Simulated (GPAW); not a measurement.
# Cost against accuracy in the optics of Ca3GeS (model structure)

How far do the settings move the optical read-outs of Ca3GeS (model structure)? The structure is a model built here, which may or may not match a known phase. It was built so: All O replaced by S and Sn replaced by Ge in the Pm-3m structure of Ca3SnO. The cell given below was relaxed beforehand with the unnamed code.

Calculated with GPAW 26.7.0; DFT, PBE, plane-wave PAW (GPAW data sets), scalar-relativistic, RPA, optical limit.

### 1. Set-up

Symmetry: Pm-3m, No. 221, cubic system. The conventional cell has a = 5.256 Å, b = 5.256 Å, c = 5.256 Å, α = 90.00°, β = 90.00°, γ = 90.00°. Nearest to Ge lie 12 Ca at 3.72 Å. Nearest to Ca lie 2 S at 2.63 Å. Nearest to S lie 6 Ca at 2.63 Å. All O replaced by S and Sn replaced by Ge in the Pm-3m structure of Ca3SnO. Farther neighbours and most contacts between anions are not listed.

### 2. Ground state

The self-consistent density comes first; it also tells whether there is a gap, which decides the occupations and the need for a Drude term.

This step: DFT, PBE, plane-wave PAW (GPAW data sets), scalar-relativistic, ground state (GPAW 26.7.0).

Input file gs.py:

```python
from ase import Atoms
from ase.dft.bandgap import bandgap
from gpaw import GPAW, PW, FermiDirac

atoms = Atoms(['Ge', 'Ca', 'Ca', 'Ca', 'S'],
              cell=[[5.25602767, 0.00000000, 0.00000000],
                    [0.00000000, 5.25602767, 0.00000000],
                    [0.00000000, 0.00000000, 5.25602767]],
              scaled_positions=[[1.00000000, 0.00000000, 0.00000000],
                                [0.50000000, 0.50000000, 1.00000000],
                                [0.50000000, 0.00000000, 0.50000000],
                                [0.00000000, 0.50000000, 0.50000000],
                                [0.50000000, 0.50000000, 0.50000000]],
              pbc=[True, True, True])
atoms.calc = GPAW(mode=PW(500), xc='PBE', kpts={'size': (4, 4, 4), 'gamma': True},
                  occupations=FermiDirac(0.05), maxiter=150, txt='gs.txt')
print('energy (eV)', atoms.get_potential_energy())
print('Fermi level (eV)', atoms.calc.get_fermi_level())
print('valence electrons', atoms.calc.get_number_of_electrons())
print('gap (eV)', bandgap(atoms.calc, output=None)[0])
print('direct gap (eV)', bandgap(atoms.calc, direct=True, output=None)[0])
atoms.calc.write('gs.gpw')
```

Run with:

```
$ OMP_NUM_THREADS=1 python gs.py
```

Numbers of over 12 decimals in the logs are rounded to 6 here.

The log of the run:

```text
__  _  _
 | _ |_)|_||  |
 |__||  | ||/\| - 26.7.0

Versions:
  Python: 3.12.14
  ASE:    3.29.0
  Numpy:  2.5.5
  Scipy:  1.18.1
  Libxc:  7.0.0

Input parameters:
  mode=PW(ecut=500.0),
  kpts=MonkhorstPack(size=(4, 4, 4), gamma=True),
  maxiter=150,
  occupations=Occupations(name='fermi-dirac', width=0.05, fixmagmom=False),
  xc=XC(name='PBE')

Diagonalizing LCAO Hamiltonian
Converting LCAO to pw mode
[...]
| band index |      eig [eV] | occ [0-2] |
|          0 |       -36.859 |     2.000 |
|        ... |               |           |
|         13 |        -2.371 |     2.000 |
|         14 |         0.684 |     2.000 |
[...]
|         21 |         5.244 |     0.337 |
|         22 |         5.244 |     0.337 |

No gap
No difference between direct/indirect transitions

--- standard output ---
energy (eV) -19.346918
Fermi level (eV) 5.164187
valence electrons 40.0
gap (eV) 0.0
direct gap (eV) 0.0
[key lines of the parts left out:]
Converged in 13 steps
Free energy:     -19.349617
dipole moment: (-0.173174, -34.520423, 0.173505)  # |e|*Ang
```

Run time: 9.2 s. Hardware: 1 thread of AMD EPYC 9R45, shared host; peak memory 0.18 GiB.

Read-outs, printed or worked out from the files:

```
energy       : -19.35 eV
Fermi energy : 5.164 eV
electrons    : 40
```

There are states at the Fermi level within the smearing, so the occupations stay smeared and the carriers get a Drude term.

### 3. Bands for the response

At the fixed density, many empty bands are solved on the mesh of the response, since the spectrum sums over them.

This step: DFT, PBE, plane-wave PAW (GPAW data sets), scalar-relativistic, bands at fixed density (GPAW 26.7.0).

Input file nscf.py:

```python
from ase.dft.bandgap import bandgap
from gpaw import GPAW, FermiDirac

calc = GPAW('gs.gpw').fixed_density(kpts={'size': (6, 6, 6), 'gamma': True}, nbands=45, convergence={'bands': 39},
                                    occupations=FermiDirac(0.05), txt='nscf.txt')
print('gap (eV)', bandgap(calc, output=None)[0])
print('direct gap (eV)', bandgap(calc, direct=True, output=None)[0])
calc.write('full.gpw', mode='all')
```

Run with:

```
$ OMP_NUM_THREADS=1 python nscf.py
```

The log of the run:

```text
Diagonalizing LCAO Hamiltonian
Converting LCAO to pw mode
convergence criteria:
- Maximum integral of absolute [eigenst]ate change: 4e-08 eV^2 / valence electron
maximum number of iterations: 150

SCF iterations
|iter     |      energy | eigst |  dens |
|iter:   1||             | +3.01 |       |
|iter:   2||             | +1.64 |       |
|iter:   3||             | +0.88 |       |
[...]
|iter:  11||             | -6.13 |       |
|iter:  12||             | -6.93 |       |
|iter:  13||             | -7.46c|       |
SCF steps: 13
  __  _  _
 | _ |_)|_||  |
 |__||  | ||/\| - 26.7.0

Versions:
  Python: 3.12.14
  ASE:    3.29.0
  Numpy:  2.5.5
  Scipy:  1.18.1
  Libxc:  7.0.0

Input parameters:
  mode=PW(ecut=500.0),
  convergence={'bands': 39},
  gpts=array([28, 28, 28]),
  kpts=MonkhorstPack(size=(6, 6, 6), gamma=True),
  maxiter=150,
  nbands=45,
  occupations=Occupations(name='fermi-dirac', width=0.05, fixmagmom=False),
  parallel={},
  xc=XC(name='PBE')

--- standard output ---
gap (eV) 0.0
direct gap (eV) 0.0
```

Wall time 28 s (1 thread); peak memory 0.25 GiB.

### 4. Dielectric function, RPA

Transitions between filled and empty bands, summed over the zone, give the optical response, so mesh, band count and broadening shape it.

The induced potential is part of this response.

This step: DFT, PBE, plane-wave PAW (GPAW data sets), scalar-relativistic, RPA, optical limit (GPAW 26.7.0).

Input file df.py:

```python
from gpaw.response.df import DielectricFunction

df = DielectricFunction('full.gpw', frequencies={'type': 'nonlinear', 'domega0': 0.03, 'omega2': 8},
                        ecut=80,
                        eta=0.1,
                        nbands=39,
                        rate=0.05,
                        txt='df.txt')
for direction in ['x']:
    df.get_dielectric_function(xc='RPA', direction=direction, filename=f'df_{direction}.csv')
```

Run with:

```
$ OMP_NUM_THREADS=1 python df.py
```

The log of the run:

```text
Using integrator: PointIntegrator
NonLinearFrequencyDescriptor(from 0.000 to 49.084 eV, 463 points)
Nonperiodic BCs:  [False False False]
Using integrator: PointIntegrator
NonLinearFrequencyDescriptor(from 0.000 to 49.084 eV, 463 points)
Nonperiodic BCs:  [False False False]
Using integrator: PointIntegrator

Calculating chi0 body with:
    Ground state adapter containing:
    Number of spins: 1
    Number of kpoints: 216
    Number of irreducible kpoints: 20
    Number of completely occupied states: 17
    Number of partially occupied states: 26

[...]
Integral kind: spectral function wings

Calculating drude chi0 with:
    Number of frequency points:463
    Plasma frequency decay rate: 0.05 eV

    Ground state adapter containing:
    Number of spins: 1
    Number of kpoints: 216
    Number of irreducible kpoints: 20
    Number of completely occupied states: 17
    Number of partially occupied states: 26

Symmetries of q_c:
    Direct symmetries (Uq -> q): 48
    Indirect symmetries (TUq -> q): 0
In total 48 allowed symmetries.

20 groups of equivalent kpoints. 90.740741% reduction.

Integral kind: intraband
Plasma frequency:
[[0.21+0.j 0.  +0.j 0.  +0.j]
 [0.  +0.j 0.21+0.j 0.  +0.j]
 [0.  +0.j 0.  +0.j 0.21+0.j]]
```

Elapsed: 15 s, on 1 thread; peak memory 1.6 GiB.

The Im ε, E ∥ x has structure finer than the step of the table below, so its rows give means over 0.25 eV, whole bins alone (the curve runs from 0.305 to 9.22 eV). Peaks (eV: height): 0.716: 24.5, 1.521: 16.0, 1.985: 16.8, 2.819: 11.9.

Sum at mesh points, not converged in k. Table of Im ε, E ∥ x by photon energy; means over each step:

photon energy (eV), Im ε, E ∥ x and a bar:
```
     0.50       18.4 ###########################
     0.75       20.5 ##############################
     1.00       13.6 ###################
     1.25       10.4 ##############
     1.50       14.7 #####################
     1.75       11.3 ################
     2.00       15.3 ######################
     2.25       10.3 ##############
     2.50        7.3 #########
     2.75       10.4 ##############
     3.00        8.8 ############
     3.25        7.1 #########
     3.50        6.6 ########
     3.75        5.4 ######
     4.00        4.0 ####
     4.25        4.1 ####
     4.50        4.0 ####
     4.75        4.2 ####
     5.00        4.4 #####
     5.25        4.3 #####
     5.50        2.9 ##
     5.75        2.2 #
     6.00        2.3 #
     6.25        2.0 #
     6.50        1.6 
     6.75        2.0 #
     7.00        2.1 #
     7.25        1.7 #
     7.50        1.7 
     7.75        2.4 ##
     8.00        2.3 #
     8.25        1.5 
     8.50        1.4 
     8.75        1.5 
     9.00        2.3 #
```

### 5. Local-field cutoff, 100 eV

The size of the dielectric matrix is changed.

df.py, as its differences from that of step 4:

```diff
@@ -3,3 +3,3 @@
 df = DielectricFunction('full.gpw', frequencies={'type': 'nonlinear', 'domega0': 0.03, 'omega2': 8},
-                        ecut=80,
+                        ecut=100,
                         eta=0.1,
```

Run with:

```
$ OMP_NUM_THREADS=1 python df.py
```

The log of the run:

```text
Using integrator: PointIntegrator
NonLinearFrequencyDescriptor(from 0.000 to 49.084 eV, 463 points)
Nonperiodic BCs:  [False False False]
Using integrator: PointIntegrator
NonLinearFrequencyDescriptor(from 0.000 to 49.084 eV, 463 points)
Nonperiodic BCs:  [False False False]
Using integrator: PointIntegrator

Calculating chi0 body with:
    Ground state adapter containing:
    Number of spins: 1
    Number of kpoints: 216
    Number of irreducible kpoints: 20
    Number of completely occupied states: 17
    Number of partially occupied states: 26

[...]
Integral kind: spectral function wings

Calculating drude chi0 with:
    Number of frequency points:463
    Plasma frequency decay rate: 0.05 eV

    Ground state adapter containing:
    Number of spins: 1
    Number of kpoints: 216
    Number of irreducible kpoints: 20
    Number of completely occupied states: 17
    Number of partially occupied states: 26

Symmetries of q_c:
    Direct symmetries (Uq -> q): 48
    Indirect symmetries (TUq -> q): 0
In total 48 allowed symmetries.

20 groups of equivalent kpoints. 90.740741% reduction.

Integral kind: intraband
Plasma frequency:
[[0.21+0.j 0.  +0.j 0.  +0.j]
 [0.  +0.j 0.21+0.j 0.  +0.j]
 [0.  +0.j 0.  +0.j 0.21+0.j]]
```

The job ended after 23 s (1 thread; peak memory 2.7 GiB).

The Im ε has structure finer than the step of the table below, so its rows give means over 0.25 eV, whole bins alone (the curve runs from 0.305 to 9.22 eV). Peaks (eV: height): base run 0.716: 24.5, 1.521: 16.0, 1.985: 16.8, 2.819: 11.9; local-field cutoff, 100 eV 0.716: 24.5, 1.521: 16.0, 1.985: 16.8, 2.819: 11.9.

The runs together. The Im ε by photon energy; means over each step:

```csv
photon energy (eV),base run,"local-field cutoff, 100 eV"
0.50,18.4,18.4
0.75,20.5,20.5
1.00,13.6,13.6
1.25,10.4,10.3
1.50,14.7,14.7
1.75,11.3,11.3
2.00,15.3,15.3
2.25,10.3,10.3
2.50,7.27,7.26
2.75,10.4,10.3
3.00,8.76,8.76
3.25,7.12,7.11
3.50,6.59,6.58
3.75,5.37,5.36
4.00,4.01,4.00
4.25,4.09,4.09
4.50,3.98,3.98
4.75,4.23,4.23
5.00,4.43,4.43
5.25,4.26,4.26
5.50,2.93,2.93
5.75,2.17,2.17
6.00,2.33,2.33
6.25,2.03,2.03
6.50,1.61,1.61
6.75,2.01,2.01
7.00,2.11,2.11
7.25,1.73,1.72
7.50,1.66,1.65
7.75,2.38,2.36
8.00,2.29,2.28
8.25,1.54,1.53
8.50,1.40,1.39
8.75,1.52,1.51
9.00,2.27,2.26
```

### 6. Tetrahedron sum

Tetrahedron integration interpolates energies linearly between mesh points.

df.py, as its differences from that of step 5:

```diff
@@ -3,5 +3,6 @@
 df = DielectricFunction('full.gpw', frequencies={'type': 'nonlinear', 'domega0': 0.03, 'omega2': 8},
-                        ecut=100,
+                        ecut=80,
                         eta=0.1,
                         nbands=39,
+                        integrationmode='tetrahedron integration',
                         rate=0.05,
```

Run with:

```
$ OMP_NUM_THREADS=1 python df.py
```

The log of the run:

```text
Using integrator: TetrahedronIntegrator
NonLinearFrequencyDescriptor(from 0.000 to 49.084 eV, 463 points)
Nonperiodic BCs:  [False False False]
Using integrator: TetrahedronIntegrator
NonLinearFrequencyDescriptor(from 0.000 to 49.084 eV, 463 points)
Nonperiodic BCs:  [False False False]
Using integrator: TetrahedronIntegrator

Calculating chi0 body with:
    Ground state adapter containing:
    Number of spins: 1
    Number of kpoints: 216
    Number of irreducible kpoints: 20
    Number of completely occupied states: 17
    Number of partially occupied states: 26

[...]
In total 48 allowed symmetries.

20 groups of equivalent kpoints. 90.740741% reduction.

Calculating drude chi0 with:
    Number of frequency points:463
    Plasma frequency decay rate: 0.05 eV

    Ground state adapter containing:
    Number of spins: 1
    Number of kpoints: 216
    Number of irreducible kpoints: 20
    Number of completely occupied states: 17
    Number of partially occupied states: 26

Symmetries of q_c:
    Direct symmetries (Uq -> q): 48
    Indirect symmetries (TUq -> q): 0
In total 48 allowed symmetries.

20 groups of equivalent kpoints. 90.740741% reduction.

Plasma frequency:
[[0.01+0.j 0.  +0.j 0.  +0.j]
 [0.  +0.j 0.01+0.j 0.  +0.j]
 [0.  +0.j 0.  +0.j 0.01+0.j]]
```

Wall time 18 s (1 thread); peak memory 1.6 GiB.

The tetrahedron sum gives smoother curves; where it departs from the point sum, at least one of the two isn't converged on this mesh.

The Im ε has structure finer than the step of the table below, so its rows give means over 0.2 eV, whole bins alone (the curve runs from 0.305 to 9.22 eV). Peaks (eV: height): base run 0.72: 24.5, 1.52: 16.0, 1.99: 16.8, 2.82: 11.9; tetrahedron sum 0.68: 431.

The runs together. Im ε against photon energy; means over each step:

```
photon energy (eV)  base run  tetrahedron sum
               0.6      18.5              414
               0.8      19.3              402
               1.0      13.9              316
               1.2      10.3              235
               1.4      12.6              176
               1.6      14.5              121
               1.8      11.1             75.9
               2.0      15.7             51.4
               2.2      11.2             35.7
               2.4      7.96             25.0
               2.6      7.62             18.8
               2.8      11.1             16.5
               3.0      8.58             13.6
               3.2      7.52             10.6
               3.4      6.44             8.68
               3.6      6.43             7.54
               3.8      5.03             6.37
               4.0      3.93             5.39
               4.2      4.16             4.94
               4.4      3.91             4.55
               4.6      4.03             4.61
               4.8      4.34             4.72
               5.0      4.41             4.91
               5.2      4.56             5.28
               5.4      3.34             3.95
               5.6      2.54             2.82
               5.8      2.14             2.41
               6.0      2.34             2.58
               6.2      2.12             2.25
               6.4      1.67             1.98
               6.6      1.74             2.07
               6.8      2.09             2.25
               7.0      2.13             2.11
               7.2      1.76             1.88
               7.4      1.66             1.82
               7.6      1.82             2.00
               7.8      2.55             2.60
               8.0      2.31             2.29
               8.2      1.58             1.52
               8.4      1.41             1.56
               8.6      1.41             1.62
               8.8      1.60             1.81
               9.0      2.32             2.07
```

### 7. ALDA kernel

ALDA on top of RPA lets exchange and correlation respond too.

This step: DFT, PBE, plane-wave PAW (GPAW data sets), scalar-relativistic, linear-response TDDFT with the ALDA kernel, optical limit (GPAW 26.7.0).

Input file df.py:

```python
from gpaw.response.df import DielectricFunction

df = DielectricFunction('full.gpw', frequencies={'type': 'nonlinear', 'domega0': 0.03, 'omega2': 8},
                        ecut=80,
                        eta=0.1,
                        nbands=39,
                        rate=0.05,
                        txt='df.txt')
for direction in ['x']:
    df.get_dielectric_function(xc='ALDA', direction=direction, filename=f'df_{direction}.csv')
```

Run with:

```
$ OMP_NUM_THREADS=1 python df.py
```

The log of the run:

```text
Using integrator: PointIntegrator
NonLinearFrequencyDescriptor(from 0.000 to 49.084 eV, 463 points)
Nonperiodic BCs:  [False False False]
Using integrator: PointIntegrator
NonLinearFrequencyDescriptor(from 0.000 to 49.084 eV, 463 points)
Nonperiodic BCs:  [False False False]
Using integrator: PointIntegrator

Calculating chi0 body with:
    Ground state adapter containing:
    Number of spins: 1
    Number of kpoints: 216
    Number of irreducible kpoints: 20
    Number of completely occupied states: 17
    Number of partially occupied states: 26

[...]
Integral kind: spectral function wings

Calculating drude chi0 with:
    Number of frequency points:463
    Plasma frequency decay rate: 0.05 eV

    Ground state adapter containing:
    Number of spins: 1
    Number of kpoints: 216
    Number of irreducible kpoints: 20
    Number of completely occupied states: 17
    Number of partially occupied states: 26

Symmetries of q_c:
    Direct symmetries (Uq -> q): 48
    Indirect symmetries (TUq -> q): 0
In total 48 allowed symmetries.

20 groups of equivalent kpoints. 90.740741% reduction.

Integral kind: intraband
Plasma frequency:
[[0.21+0.j 0.  +0.j 0.  +0.j]
 [0.  +0.j 0.21+0.j 0.  +0.j]
 [0.  +0.j 0.  +0.j 0.21+0.j]]
```

Run time: 28 s. Hardware: 1 thread; peak memory 2.5 GiB.

The Im ε has structure finer than the step of the table below, so its rows give means over 0.2 eV, whole bins alone (the curve runs from 0.305 to 9.22 eV). Peaks (eV: height): base run 0.72: 24.5, 1.52: 16.0, 1.99: 16.8, 2.82: 11.9; ALDA kernel 0.72: 26.1, 1.52: 18.3, 1.95: 18.8, 2.78: 14.2.

The runs together. Im ε against photon energy; means over each step:

```csv
photon energy (eV),base run,ALDA kernel
0.6,18.5,19.5
0.8,19.3,20.4
1.0,13.9,14.9
1.2,10.3,11.4
1.4,12.6,14.6
1.6,14.5,16.3
1.8,11.1,13.1
2.0,15.7,17.4
2.2,11.2,11.7
2.4,7.96,8.63
2.6,7.62,9.51
2.8,11.1,13.1
3.0,8.58,9.24
3.2,7.52,7.85
3.4,6.44,6.68
3.6,6.43,6.16
3.8,5.03,4.72
4.0,3.93,3.83
4.2,4.16,4.13
4.4,3.91,3.82
4.6,4.03,4.04
4.8,4.34,4.36
5.0,4.41,4.40
5.2,4.56,4.17
5.4,3.34,2.95
5.6,2.54,2.31
5.8,2.14,2.05
6.0,2.34,2.23
6.2,2.12,1.98
6.4,1.67,1.58
6.6,1.74,1.75
6.8,2.09,2.03
7.0,2.13,2.09
7.2,1.76,1.80
7.4,1.66,1.74
7.6,1.82,2.07
7.8,2.55,2.72
8.0,2.31,2.19
8.2,1.58,1.76
8.4,1.41,1.56
8.6,1.41,1.59
8.8,1.60,1.93
9.0,2.32,2.45
```

[end of part 1 of 2]

[Machine, clock and banner lines and Python warnings are left out of the logs.]

[Logs are printed without paths, hosts, clocks, repeated set-up lines and the standing remarks that a program may print on its own settings, such as how far it seeks lower states.]

[Hosts, paths, dates, database ids (printed as entryN), source tags and the programs' standing remarks are cut or masked in the printed files.]
